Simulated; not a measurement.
# Formation energy and levels of the substitutional impurity N_O in YOF (R-3m)

Charge states of N_O in YOF (R-3m), set against the band edges. Model: a cell of 36 host atoms with 1 O taken out and 1 N put in.

Calculated with an electronic-structure code; place-levels on LDA runs: charge-transition levels and formation energies with image-charge correction and potential alignment at the atomic sites.

## (1) Set-up

The cell holds 36 atoms: 12 Y, 11 O, 12 F and 1 N. Cell: a = 7.476 Å, b = 11.213 Å, c = 6.556 Å, α = 73.4°, β = 73.4°, γ = 60.0°. It derives from YOF (space group R-3m). Nearest the centre at fractional (0.189, 0.460, 0.864): N9 at 0.00 Å, Y26 at 2.23 Å, Y8 at 2.23 Å, Y2 at 2.23 Å, Y7 at 2.24 Å, F30 at 2.67 Å, F18 at 2.67 Å, F12 at 2.67 Å.

Structure file:

```xyz
36
Lattice="-3.7378 6.4740 0.0000 -11.2133 0.0000 0.0000 -1.8689 1.0790 6.1910" Properties=species:S:1:pos:R:3 pbc="T T T"
Y    -1.8689    1.0790    1.3955
Y    -5.6067    3.2370    4.7955
O    -3.7378    2.1580    5.3464
O    -3.7378    2.1580    0.8446
F    -5.6067    3.2370    2.4221
F    -1.8689    1.0790    3.7689
Y    -5.6067    1.0790    1.3955
Y    -9.3445    3.2370    4.7955
N    -7.4756    2.1580    5.3464
O    -7.4756    2.1580    0.8446
F    -9.3445    3.2370    2.4221
F    -5.6067    1.0790    3.7689
Y    -9.3445    1.0790    1.3955
Y   -13.0822    3.2370    4.7955
O   -11.2133    2.1580    5.3464
O   -11.2133    2.1580    0.8446
F   -13.0822    3.2370    2.4221
F    -9.3445    1.0790    3.7689
Y    -3.7378    4.3160    1.3955
Y    -7.4756    6.4740    4.7955
O    -5.6067    5.3950    5.3464
O    -5.6067    5.3950    0.8446
F    -7.4756    6.4740    2.4221
F    -3.7378    4.3160    3.7689
Y    -7.4756    4.3160    1.3955
Y   -11.2133    6.4740    4.7955
O    -9.3445    5.3950    5.3464
O    -9.3445    5.3950    0.8446
F   -11.2133    6.4740    2.4221
F    -7.4756    4.3160    3.7689
Y   -11.2133    4.3160    1.3955
Y   -14.9511    6.4740    4.7955
O   -13.0822    5.3950    5.3464
O   -13.0822    5.3950    0.8446
F   -14.9511    6.4740    2.4221
F   -11.2133    4.3160    3.7689
```

The host's dielectric constants go in as inputs: (3.59, 3.59, 3.34) for the electrons alone, (12.42, 12.42, 11.52) with the ions, computed on the host (DFPT, LDA).

The cell's shortest repeat is 6.6 Å.

## (2) Charge states

A transition level is the Fermi level at which two charge states cost the same, so each charge needs its own total energy, at its own relaxed structure.

Each atom starts 0.08 Å or so off its site in a random direction. Forces are taken at the zone centre alone. The cell holds 1 electron more than the neutral one, with a uniform background that keeps it neutral on the whole.

One state's input; the others differ in charge, spin, start and seed, and in occupations where the table says so.

qm1.relax/input.yaml reads:

```yaml
crystal:
  lattice:
    - [-1.86889146, 3.23701496, 0.0]
    - [-3.73778292, 0.0, 0.0]
    - [-1.86889146, 1.07900499, 6.19099589]
  atoms:
    - { symbol: "Y", position: [0.25819558, 0.25819558, 0.22541327] }
    - { symbol: "Y", position: [0.74180442, 0.74180442, 0.77458673] }
    - { symbol: O, position: [0.37881006, 0.37881006, 0.86356983] }
    - { symbol: O, position: [0.62118994, 0.62118994, 0.13643017] }
    - { symbol: F, position: [0.86959249, 0.86959249, 0.39122252] }
    - { symbol: F, position: [0.13040751, 0.13040751, 0.60877748] }
  supercell: [2, 3, 1]
  defects: [{ substitution: { at: 8, symbol: "N" } }]
total_charge: -1
basis:
  ecutwfc: 420
  xc_grid: 2
hamiltonian:
  xc: lda
kpoints:
  mp_grid: { grid: [1, 1, 1] }
scf:
  occupations: { method: fixed }
  max_iter: 100
output:
  forces: true
  charged_corrections:
    epsilon: [3.59, 3.59, 3.34]
    static_epsilon: [12.42, 12.42, 11.52]
relax:
  f_tol: 0.02
  max_steps: 80
  random_displacement: { amplitude: 0.08, seed: 272 }
checkpoint:
  write: "../qm1.relax.run"
  compress: false
  write_wavefunctions: true
  write_every: 100000
```

The run is started by

```bash
$ dft run input.yaml --threads 2 --pin off --max-ram 3768MiB --backend cpu --events-out ev --progress --plain --runs-dir out
```

The relaxed structure is kept and the sampling changed to a 2×2×2 shifted mesh.

The run of this state that the levels use, under LDA:

qm1.point/input.yaml reads:

```yaml
crystal:
  checkpoint: "../qm1.relax.run"
  host: checkpoint
total_charge: -1
basis:
  ecutwfc: 420
  xc_grid: 2
hamiltonian:
  xc: lda
kpoints:
  mp_grid: { grid: [2, 2, 2], shift: [0.5, 0.5, 0.5] }
scf:
  occupations: { method: fermi_dirac, width: 0.01 }
  max_iter: 100
output:
  forces: true
  eigenvalues: true
  charged_corrections:
    epsilon: [3.59, 3.59, 3.34]
    static_epsilon: [12.42, 12.42, 11.52]
    defect_position: [0.189416, 0.459611, 0.863502]
  eigenstates: { localisation: true }
  populations: true
  band_densities: [{ bands: [v1, v1] }, { bands: [c1, c1] }]
  write_density: true
  write_potential: true
  volumetric_format: npy
  elf: true
checkpoint:
  write: "../qm1.point.run"
  compress: false
  write_wavefunctions: false
  write_every: 100000
```

Relaxations under LDA at the zone centre alone; times on 2 threads of Arm Neoverse N1, shared host:

```tsv
charge	moment (μB)	occupations	outcome	steps	largest displacement against the far atoms (Å)	time
−1	0	fixed	converged	7	0.08	48 s
0	1	fixed	converged	8	0.08	1.9 min
```

Single points under LDA at a 2×2×2 shifted mesh; times on 2 threads of Arm Neoverse N1, shared host:

```tsv
charge	moment (μB)	occupations	outcome	time
−1	0	fermi-dirac	converged	83 s
0	1	fermi-dirac	converged	4 min
```

Distances (Å) from N9 to the nearest atoms after relaxation with LDA:

```tsv
charge	moment (μB)	1.	2.	3.	4.	5.	6.
−1	0	Y 2.16	Y 2.18	Y 2.19	Y 2.20	F 2.74	F 2.75
0	1	Y 2.25	Y 2.26	Y 2.27	Y 2.28	O 2.63	F 2.63
```

## (3) Levels against the band edges, LDA

A charged cell interacts with its images and the background, and its potential has another zero than the host's. place-levels removes the first by a point-charge model, screened by the static dielectric constant since the ions have relaxed around the charge, and the second by comparing potentials at atoms far from the defect.

The host is a run of the defect-free crystal in the same cutoffs, grids and k-points, so that basis and sampling errors cancel in part in the differences. The host is run in a cell of 6 atoms on a matching mesh. Its band edges are searched through the zone by a band path, so the gap is smaller than, or equal to, that on the mesh. Chemical potentials are energies per atom of O (O2 molecule) and N (N2 molecule), run with the same functional and cutoff.

levels.point.yaml reads:

```yaml
host:
  run: host.point.run
states: [qm1.point.run, q0_M1.point.run]
geometry_from:
  qm1.point.run: qm1.relax.run
  q0_M1.point.run: q0_M1.relax.run
  host.point.run: host.relax.run
chemical_potentials:
  O:
    energy: -552.351713
    dataset: "<sha256 of the dataset>"
  "N":
    energy: -373.57575
    dataset: "<sha256 of the dataset>"
```

The run is started by

```bash
$ dft place-levels levels.point.yaml -- --threads 2 --pin off --max-ram 3768MiB
```

Numbers of over 12 decimals in the logs are rounded to 6 here.

The program printed:

```text
(0/-1) 1.221 eV above the valence edge, 3.726 eV under the conduction edge
formation energy of charge 0: +6.223 eV with the Fermi level at the valence edge
formation energy of charge -1: +7.444 eV with the Fermi level at the valence edge
  edges by lda, gap 4.947 eV; the host is sampled to repeats of 16.84 Å
  the defect's cells are sampled to repeats of 16.84 Å, like sampling
  charge 0: +0.000 eV for its dipole among its images, +0.000 omitted
  charge -1: -61020.8010 eV with its correction of +0.185 eV, at epsilon [12.42, 12.42, 11.52], aligned at sites: +0.0283 eV, mean over 25 atomic sites at or beyond 3.28 Å from the host's site at [0.1905, 0.4589, 0.8634] by the defect at [0.1894, 0.4596, [...]
  of states[1] (q0_M1.point.run): its sublattices stand up to 0.0200 Å off the host's, which by the two runs' forces adds about +0.01 eV to its energy against the host's, and moves the band edges: relax the crystal first, and build the cells on it; [...]
  of states[0] (qm1.point.run): how wide its charge is, is not read beside other atoms or cores, and a band state would take no correction. [...]
```

Run time: 0.24 s. Hardware: 2 threads of Arm Neoverse N1, shared host.

Under LDA the gap is 4.95 eV, (0/−1) 1.22 eV.

Levels between the charges placed, in eV above the valence top:

```tsv
	gap (eV)	(0/−1)
LDA	4.95	1.22
```

Corrections by state:

```tsv
charge	moment (μB)	image terms and alignment (eV)	band filling (eV)	ε used	over the lowest of its charge, as the program ranks them, band filling apart (eV)
0	1.0	0.000	-	-	0.000
−1	0.0	0.185	-	principal values (11.52, 12.42, 12.42)	0.000
```

From the program's caveats on the states, each cut to its opening words:

- charge 0 (1 μB): its sublattices stand up to 0.0200 Å off the host's, which by the two runs' forces adds about +0.01 eV to its energy against the host's, and moves the band [...]
- charge 0 (1 μB): it set out from the moments of a save, which an earlier run chose
- charge 0 (1 μB): flagged: stability check not made
- charge −1: how wide its charge is, is not read beside other atoms or cores, and a band state would take no correction
- charge −1: its displacements don't fall off away from the defect: farther atoms stand 0.026 Å off the host's places

Chemical potentials of the elements' reference phases, run alike. Formation energies (elemental references), with the Fermi level at the valence top and at the conduction bottom (gap 4.95 eV):

```tsv
charge	at valence top (eV)	at conduction bottom (eV)	correction included (eV)
0	6.22	6.22	0.00
−1	7.44	2.50	0.18
```

Fermi level (eV), lowest formation energy (eV) and a bar from the least value:
```
     0.00       6.22 ##############################
     0.45       6.22 ##############################
     0.90       6.22 ##############################
     1.35       6.10 #############################
     1.80       5.65 #########################
     2.25       5.20 ######################
     2.70       4.74 ##################
     3.15       4.29 ##############
     3.60       3.85 ###########
     4.05       3.40 #######
     4.50       2.95 ####
     4.95       2.50
```

The lowest state changes at 1.22 eV (0/−1) above the valence top.

## (4) Effect of the sampling

The relaxations' own energies give the levels at their sampling, for comparison.

levels.relax_mesh.yaml is levels.point.yaml with these lines changed:

```diff
-  run: host.point.run
-states: [qm1.point.run, q0_M1.point.run]
-geometry_from:
-  qm1.point.run: qm1.relax.run
-  q0_M1.point.run: q0_M1.relax.run
-  host.point.run: host.relax.run
+  run: host.relax.run
+states: [qm1.relax.run, q0_M1.relax.run]
```

The run is started by

```bash
$ dft place-levels levels.relax_mesh.yaml -- --threads 2 --pin off --max-ram 3768MiB
```

The program printed:

```text
(0/-1) 1.318 eV above the valence edge, 3.598 eV under the conduction edge
formation energy of charge 0: +6.151 eV with the Fermi level at the valence edge
formation energy of charge -1: +7.469 eV with the Fermi level at the valence edge
  edges by lda, gap 4.916 eV; the host is sampled to repeats of 6.56 Å
[... the lines on each state left out ...]
```

Wall time 0.13 s (2 threads of Arm Neoverse N1, shared host).

Levels between neighbouring charges, in eV above the valence top:

```tsv
	gap (eV)	(0/−1)
the zone centre alone	4.92	1.32
a 2×2×2 shifted mesh	4.95	1.22
```

Going from the zone centre alone to a 2×2×2 shifted mesh moves the levels that carry no band-filling term by up to 0.10 eV and formation energies against the elements by up to 0.07 eV.

## (5) place-levels, PBEsol

PBEsol on the same structure is run to see how far the result rests on the functional, though not on the errors that semilocal functionals share; the sampling changes too, to the zone centre alone, so differences hold both changes.

qm1.pbesol/input.yaml reads:

```yaml
crystal:
  checkpoint: "../qm1.relax.run"
  host: checkpoint
total_charge: -1
basis:
  ecutwfc: 420
  xc_grid: 2
hamiltonian:
  xc: pbesol
kpoints:
  mp_grid: { grid: [1, 1, 1] }
scf:
  occupations: { method: fermi_dirac, width: 0.01 }
  max_iter: 100
output:
  forces: true
  eigenvalues: true
  charged_corrections:
    epsilon: [3.59, 3.59, 3.34]
    static_epsilon: [12.42, 12.42, 11.52]
    defect_position: [0.189416, 0.459611, 0.863502]
checkpoint:
  read: "../qm1.relax.run"
  write: "../qm1.pbesol.run"
  compress: false
  write_wavefunctions: false
  write_every: 100000
```

Wall time 8.9 s (2 threads); peak memory 0.58 GiB.

levels.pbesol.yaml reads:

```yaml
host:
  run: host.pbesol.run
states: [qm1.pbesol.run, q0_M1.pbesol.run]
geometry_from:
  qm1.pbesol.run: qm1.relax.run
  q0_M1.pbesol.run: q0_M1.relax.run
  host.pbesol.run: host.relax.run
chemical_potentials:
  O:
    energy: -558.282649
    dataset: "<sha256 of the dataset>"
  "N":
    energy: -378.471758
    dataset: "<sha256 of the dataset>"
```

The run is started by

```bash
$ dft place-levels levels.pbesol.yaml -- --threads 2 --pin off --max-ram 3768MiB
```

The program printed:

```text
(0/-1) 1.371 eV above the valence edge, 3.597 eV under the conduction edge
formation energy of charge 0: +5.969 eV with the Fermi level at the valence edge
formation energy of charge -1: +7.340 eV with the Fermi level at the valence edge
  edges by pbesol, gap 4.969 eV; the host is sampled to repeats of 6.56 Å
[... the lines on each state left out ...]
```

It took 0.21 s on 2 threads.

Under PBEsol the gap is 4.97 eV, (0/−1) 1.37 eV.

## (6) A changed set-up

In this try the input is made faulty on purpose, to show what that does.

Another version of the file is tried.

levels.try0.yaml is levels.point.yaml with these lines changed:

```diff
-  O:
-    energy: -552.351713
-    dataset: "<sha256 of the dataset>"
-  "N":
-    energy: -373.57575
-    dataset: "<sha256 of the dataset>"
+  O: -552.351713
+  "N": -373.57575
```

The run is started by

```bash
$ dft place-levels levels.try0.yaml -- --threads 2 --pin off --max-ram 3768MiB
```

The program printed:

```text
Error: YAML parse error: error: line 9 column 3: chemical_potentials.N: expected a mapping of `energy` and `dataset` (the content sha256 that the runs behind the energy print of the element's pseudopotential file), got a number
  --> <input>:9:3
   |
 7 |   host.point.run: host.relax.run
 8 | chemical_potentials:
 9 |   O: -552.351713
   |   ^ chemical_potentials.N: expected a mapping of `energy` and `dataset` (the content sha256 that the runs behind the energy print of the element's pseudopotential file), got a number
10 |   "N": -373.57575
   |
```

Elapsed: 0.01 s, on 2 threads of Arm Neoverse N1, shared host.

The change: chemical potentials as bare numbers.

The command refused this file.

## (7) Side by side

Levels between neighbouring charges, in eV above each run's own valence top:

```tsv
	gap (eV)	(0/−1)	CPU time a state at this stage (restarts are quicker than cold starts)
LDA, 2×2×2 shifted mesh	4.95	1.22	5.2 min
PBEsol on LDA structures, zone centre alone	4.97	1.37	27 s
```

## (8) Outcome

```yaml
gap_of_the_host: 4.95 eV (LDA)
level_0_minus_1: 1.22 eV above the valence top
lowest_of_the_charges_placed_just_above_the_valence_top_0p02_ev: 0
lowest_of_the_charges_placed_just_below_the_conduction_bottom_0p02_ev: −1
lowest_formation_energy_at_mid_gap_of_the_charges_run_elemental_references: 4.97 eV
```

**Reading.** Of the charges placed (−1 and 0), the lowest changes at 1.22 eV (0/−1) above the valence top, in a gap of 4.95 eV. Charges above 0 and below −1 were not placed, so these runs say nothing of levels that involve them. States placed: 0 at 1 μB; −1 at 0 μB. Other spin states or structures, where not listed, weren't placed. N is taken at its element; compounds, which aren't counted here, bound the chemical potentials and would shift these formation energies. Going from the zone centre alone to a 2×2×2 shifted mesh moves the levels that carry no band-filling term by up to 0.10 eV and formation energies against the elements by up to 0.07 eV. Keep in mind: the images are only 6.6 Å apart; LDA makes the gap too small and tends to spread out bound carriers; where a gas molecule sets a chemical potential or the host's formation energy, its binding is uncorrected; force components of up to 0.25 eV/Å remain in a run at the final settings.

[Logs are printed without paths, hosts, clocks, repeated set-up lines and the standing remarks that a program may print on its own settings, such as how far it seeks lower states.]

[Hosts, paths, dates, database ids (printed as entryN), source tags and the programs' standing remarks are cut or masked in the printed files.]

[Where a table of states has a column of steps, it counts the stored structures, which are thinned; the runs took as many ionic steps or more.]

[A defect's name tells the site on which it was built; relaxed atoms can leave that site.]

[For some hosts the program warned that the k-mesh of the response run may be too coarse for force constants and the static dielectric constant; such warnings are not shown here.]
